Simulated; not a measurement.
# YCoC: which magnetic order is lowest, part 2 of 2

Aim: find out whether YCoC carries moments, and which collinear order costs least.

Plane-wave spin-polarised DFT; first run at PBE; each input names its own settings.

So far, largest moment (μB): step 2 (run 1 (ferro +)) 0.00436; step 3 (run 2 (antiferro q=(1/2,1/2,1/2) +−)) 0.602; step 4 (order 3, typed as antiferro q=(0,1/2,1/2) +−) 0.510; step 5 (start 4: antiferro q=(0,0,1/2) +−) 0.496.

### 6. Order 5, typed as antiferro q=(1/2,1/2,0) +−

Level of this step: PBE; plane-wave spin-polarised DFT, collinear, default PAW files, self-consistent single point.

The cell is doubled to 6 atoms to hold this order.

This run holds the same structure in another cell (a 3.568 → 7.136 Å, b 3.568 → 5.046 Å, c 7.238 → 3.619 Å, γ 90.0 → 45.0°).

input.yaml

```yaml
crystal:
  lattice:
    - [7.135866, 0.0, 0.0]
    - [3.567933, 3.567933, 0.0]
    - [0.0, 0.0, 3.619114]
  atoms:
    - { symbol: "Y", position: [0.0, 0.0, 0.0] }
    - { symbol: "Y", position: [0.5, 0.0, 0.0] }
    - { symbol: Co, position: [0.0, 0.5, 0.5], spin: 2.0 }
    - { symbol: Co, position: [0.5, 0.5, 0.5], spin: -2.0 }
    - { symbol: C, position: [0.0, 0.5, 0.0] }
    - { symbol: C, position: [0.5, 0.5, 0.0] }
magnetization:
  spin_polarized: true
kpoints:
  mp_grid: { grid: [5, 10, 10] }
hamiltonian:
  xc: pbe
scf:
  occupations: { method: fermi_dirac, width: 0.1 }
  lower_state_search: "off"
checkpoint:
  write: ground.run
  compress: false
  write_wavefunctions: false
  write_every: 100000
```

Started as:

```bash
$ dft run input.yaml --threads 2 --pin off --max-ram 5120MiB --backend cpu --events-out ev --progress --plain --runs-dir out
```

Numbers of over 12 decimals in the logs are rounded to 6 here.

Output:

```text
[...]
Crystal: 6 atoms, lattice volume = 92.144 Å³
Basis set: ecut = 420 eV, 1793 PW (Γ)
Bands: 41, of which v1, the nominal top of the filled ones, is band 32 counted from 1 (31 counted from 0)
Symmetry: 16 space group operations
[...]
k-points: 72 of 500
[...]
Starting moments: Σ|m| = 4 μB on 2 of 6 sites
[...]
Per-site moments (μB) at R_I (Å): [(1.2293721987184344e-17, 1.040700), (-1.2293721987184344e-17, 1.040700), (4.466457129714747e-6, 0.7464422625), (-4.466457129714747e-6, 0.7464422625), (4.523830950412876e-7, 0.7464422625), (-4.523830950412876e-7, 0.7464422625)]
Free energy (F): -18453.266481 eV
[...]
Internal energy: -18453.130856 eV  (E = F + TS)
E sigma→0 (E₀):  -18453.198669 eV
Entropy (-TS):   -0.135626 eV (-22.604 meV/atom)
Fermi energy:    12.161221 eV
[...]
[key lines of the parts left out:]
SCF converged after 21 iterations
Magnetization: 0.0000 μB (32.0000 up, 32.0000 down)
```

It took 14 s on 2 threads of Arm Neoverse V2, shared host; peak memory 0.59 GiB; 27 s of CPU time.

The run ends non-magnetic by the rule used here (no moment over 0.15 μB; the largest is 0.000).

### 7. Order 6, typed as antiferro q=(0,1/2,0) +−

This order needs a doubled cell of 6 atoms.

This run holds the same structure in another cell (a 7.136 → 3.568 Å, b 5.046 → 7.136 Å, γ 45.0 → 90.0°).

input.yaml, the sections that differ from step 6:

```yaml
crystal:
  lattice:
    - [3.567933, 0.0, 0.0]
    - [0.0, 7.135866, 0.0]
    - [0.0, 0.0, 3.619114]
  atoms:
    - { symbol: "Y", position: [0.0, 0.0, 0.0] }
    - { symbol: "Y", position: [0.0, 0.5, 0.0] }
    - { symbol: Co, position: [0.5, 0.25, 0.5], spin: 2.0 }
    - { symbol: Co, position: [0.5, 0.75, 0.5], spin: -2.0 }
    - { symbol: C, position: [0.5, 0.25, 0.0] }
    - { symbol: C, position: [0.5, 0.75, 0.0] }
kpoints:
  mp_grid: { grid: [10, 5, 10] }
# magnetization, hamiltonian, scf, checkpoint: as in step 6
```

Output:

```text
[...]
Crystal: 6 atoms, lattice volume = 92.144 Å³
Basis set: ecut = 420 eV, 1785 PW (Γ)
Bands: 41, of which v1, the nominal top of the filled ones, is band 32 counted from 1 (31 counted from 0)
Symmetry: 8 space group operations
[...]
k-points: 108 of 500
[...]
Starting moments: Σ|m| = 4 μB on 2 of 6 sites
[...]
Per-site moments (μB) at R_I (Å): [(3.1982729418987253e-17, 1.040700), (-3.198269437089365e-17, 1.040700), (-6.7766308640009756e-6, 0.7464422625), (6.7766308640009756e-6, 0.7464422625), (-1.375496624193515e-6, 0.7464422625), (1.375496624193515e-6, 0.7464422625)]
Free energy (F): -18453.266471 eV
[...]
Internal energy: -18453.130849 eV  (E = F + TS)
E sigma→0 (E₀):  -18453.198660 eV
Entropy (-TS):   -0.135622 eV (-22.604 meV/atom)
Fermi energy:    12.161194 eV
[...]
[key lines of the parts left out:]
SCF converged after 23 iterations
Magnetization: 0.0000 μB (32.0000 up, 32.0000 down)
```

Elapsed: 21 s, on 2 threads; peak memory 0.7 GiB.

The run ends non-magnetic by the rule used here (no moment over 0.15 μB; the largest is 0.000).

### 8. Ranking

Lowest of the starts tried; no proof of the ground state; «order kept» is no where a typed moment turned over or fell under 0.15 μB. Ranking, by row:

| typed order | final state | order kept | energy over the lowest (meV an atom) | energy (meV a magnetic atom) | largest moment (μB) | net moment (μB a cell) | atoms |
| --- | --- | --- | --- | --- | --- | --- | --- |
| antiferro q=(1/2,1/2,1/2) +- | antiferromagnetic | yes | 0 | 0 | 0.602 | 0 | 6 |
| antiferro q=(0,0,1/2) +- | antiferromagnetic | yes | 1.065 | 3.196 | 0.496 | 0 | 6 |
| antiferro q=(0,1/2,1/2) +- | antiferromagnetic | yes | 1.121 | 3.364 | 0.51 | 0 | 6 |
| antiferro q=(1/2,1/2,0) +- | non-magnetic | no | 2.264 | 6.791 | 0 | 0 | 6 |
| antiferro q=(0,1/2,0) +- | non-magnetic | no | 2.265 | 6.796 | 0 | 0 | 6 |
| ferro + | non-magnetic | no | 2.265 | 6.796 | 0.004 | 0.004 | 3 |

### 9. Do the couplings give these energies?

Couplings from a run on the lowest state (constrained moments), for some of the shells:

| pair | distance (Å) | mean J (meV) | range within the shell (meV) |
| --- | --- | --- | --- |
| Co–Co | 3.57 | 3.18 | 0 |
| Co–Co | 3.62 | -9.38 | 0 |
| Co–Co | 5.05 | 0.0217 | 0 |
| Co–Co | 5.08 | 1.59 | 0 |
| Co–Co | 6.21 | -0.101 | 0 |
| Co–Co | 7.14 | 0.0809 | 0 |
| Co–Co | 7.24 | 1.93 | 0 |
| Co–Co | 7.98 | -0.0115 | 0 |

With E = −Σ J e·e over ordered pairs, summed pair by pair out to 11.85 Å, the orders cost (meV a magnetic atom):

| typed order | self-consistent | from the couplings |
| --- | --- | --- |
| antiferro q=(1/2,1/2,1/2) +- | 0.0 | 0.0 |
| antiferro q=(0,0,1/2) +- | 3.2 | 5.7 |
| antiferro q=(0,1/2,1/2) +- | 3.4 | 4.8 |

### 10. Outcome

| Item | Value |
| --- | --- |
| lowest state found | antiferromagnetic (typed antiferro q=(1/2,1/2,1/2) +−) |
| largest site moment in that state | 0.602 μB |
| net moment a cell in that state | 0 μB |
| next state | antiferromagnetic, 3.20 meV a magnetic atom higher |

Of the runs that finished, the antiferromagnetic state from the start «antiferro q=(1/2,1/2,1/2) +−» lies lowest, with moments up to 0.602 μB, 3.2 meV a magnetic atom below the next, another antiferromagnetic state. 3 of 6 starts lost or turned typed moments, so their energies belong to the state reached, not the one typed. The couplings rank the orders otherwise than the self-consistent runs; why was not tested. These are free energies at a smearing of 0.1 eV.

To bear in mind: Only free energies at a smearing of 0.1 eV are compared; with states at the Fermi level the differences shift at zero width. Only the starts of this study were tried, which is no proof of the ground state: further patterns and wavevectors are not in the ranking. The cell is a computed entry of a database, at its computed volume; whether it is the phase that this substance takes at low temperature was not checked, so the results belong to this structure alone. The program's own search for lower states was off in the run that this rests on.

[Logs and program files are shortened in this print: banners, set-up blocks, solver, clock and traceback lines can be left out without a mark of their own.]

[Logs are printed without paths, hosts, clocks, repeated set-up lines and the standing remarks that a program may print on its own settings, such as how far it seeks lower states.]

[Hosts, paths, dates, database ids (printed as entryN), source tags and the programs' standing remarks are cut or masked in the printed files.]

[Where a cell is said to come from a database of computed structures, the database is the Materials Project.]
